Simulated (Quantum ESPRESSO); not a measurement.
## Mo: vibrational entropy S against temperature, fitted and tested on a withheld row

System: Mo, 1 Mo in the cell, space group Im-3m. Cell as run: a = 2.711, b = 2.711, c = 2.711 Å, angles 109.5, 109.5, 109.5°, 1 atoms. From the study “Mo (Im-3m): phonons and their coupling to the electrons”.

Method: DFT PBEsol, scalar-relativistic, plane waves, PseudoDojo norm-conserving pseudopotentials (Quantum ESPRESSO 7.5). Settings shared by all rows: cutoff 80 Ry, 16×16×16 k-mesh, Marzari-Vanderbilt occupations, smearing width 0.02 Ry, 4×4×4 q-mesh, acoustic sum rule “crystal”, DOS mesh 20×20×20. These are harmonic frequencies at zero temperature: anharmonic shifts and linewidths and thermal expansion are left out.

Harmonic thermodynamic functions per atom, summed over the density of states scaled to three modes an atom; melting is ignored.

The table, with one value held back:

| temperature (K) | vibrational entropy S (J/mol-atom/K) |
| --- | --- |
| 0 | 0.00 |
| 50 | 1.14 |
| 100 | 6.93 |
| 200 | 19.27 |
| 300 | ? |
| 400 | 35.07 |
| 500 | 40.44 |
| 600 | 44.89 |
| 700 | 48.67 |
| 800 | 51.96 |
| 900 | 54.87 |
| 1000 | 57.48 |

Q: What vibrational entropy S should the row at temperature = 300 K hold? Fit a suitable law to the other rows.

**Law.** At high temperature the harmonic entropy is S = 3R [ln(T/θ₀) + 1] + b/T², with kθ₀ the geometric mean of ħω, so S − 3R ln T is a straight line in 1/T² (3R = 24.943 J/(mol K), T in K). Only rows from 300 K up are used. In symbols, S − 3R ln T = c0 + c1 (10⁴/T²), with vibrational entropy S in J/mol-atom/K.

**Fit.** Least squares on 7 rows: the means are 0.026951 for 10⁴/T² and -114.68 for S − 3R ln T; the sums about the means are Sxx = 0.00210642 and Sxy = 0.0178622. So c1 = Sxy/Sxx = 8.4799 and c0 = -114.68 − c1 × 0.026951 = -114.909.

| temperature (K) | 10⁴/T² | S − 3R ln T | computed | fit | computed − fit |
| --- | --- | --- | --- | --- | --- |
| 400 | 0.0625 | -114.3775 | 35.07 | 35.068 | 0.002 |
| 500 | 0.04 | -114.5735 | 40.44 | 40.444 | -0.004 |
| 600 | 0.027778 | -114.6712 | 44.89 | 44.888 | 0.002 |
| 700 | 0.020408 | -114.7362 | 48.67 | 48.670 | 0.000 |
| 800 | 0.015625 | -114.7769 | 51.96 | 51.960 | 0.000 |
| 900 | 0.012346 | -114.8049 | 54.87 | 54.871 | -0.001 |
| 1000 | 0.01 | -114.8229 | 57.48 | 57.479 | 0.001 |

The intercept is 3R (1 − ln θ₀), so θ₀ = exp(1 − c0/3R) = 272 K, or 189 cm⁻¹.

**Prediction.** At temperature = 300 K, 10⁴/T² = 0.11111, the fit gives S − 3R ln T = -113.9668, so the law predicts 28.305 J/mol-atom/K. The computed value is 28.29 J/mol-atom/K, 0.015 below the prediction (0.1 % of it). The row lies beyond the fitted rows, so this is an extrapolation.

Wall times in the study that this comes from, which may hold more runs than are used here (PBEsol, Mo, 1 atom, k-mesh 16×16×16, cutoff 80 Ry, q-mesh 4×4×4), on shared hosts:

| program | run | hardware | wall time |
| --- | --- | --- | --- |
| Quantum ESPRESSO's ph.x | phonons by linear response | 4 MPI ranks of Arm Neoverse V1 | 52 min |
| Quantum ESPRESSO's matdyn.x | phonon density of states, Eliashberg function | 1 thread of Arm Neoverse V1 | 48 s |

Each time is that of one step. Some steps read the files of earlier runs, which need not all be listed here.

[Hosts, paths, dates, database ids (printed as entryN), source tags and the programs' standing remarks are cut or masked in the printed files.]
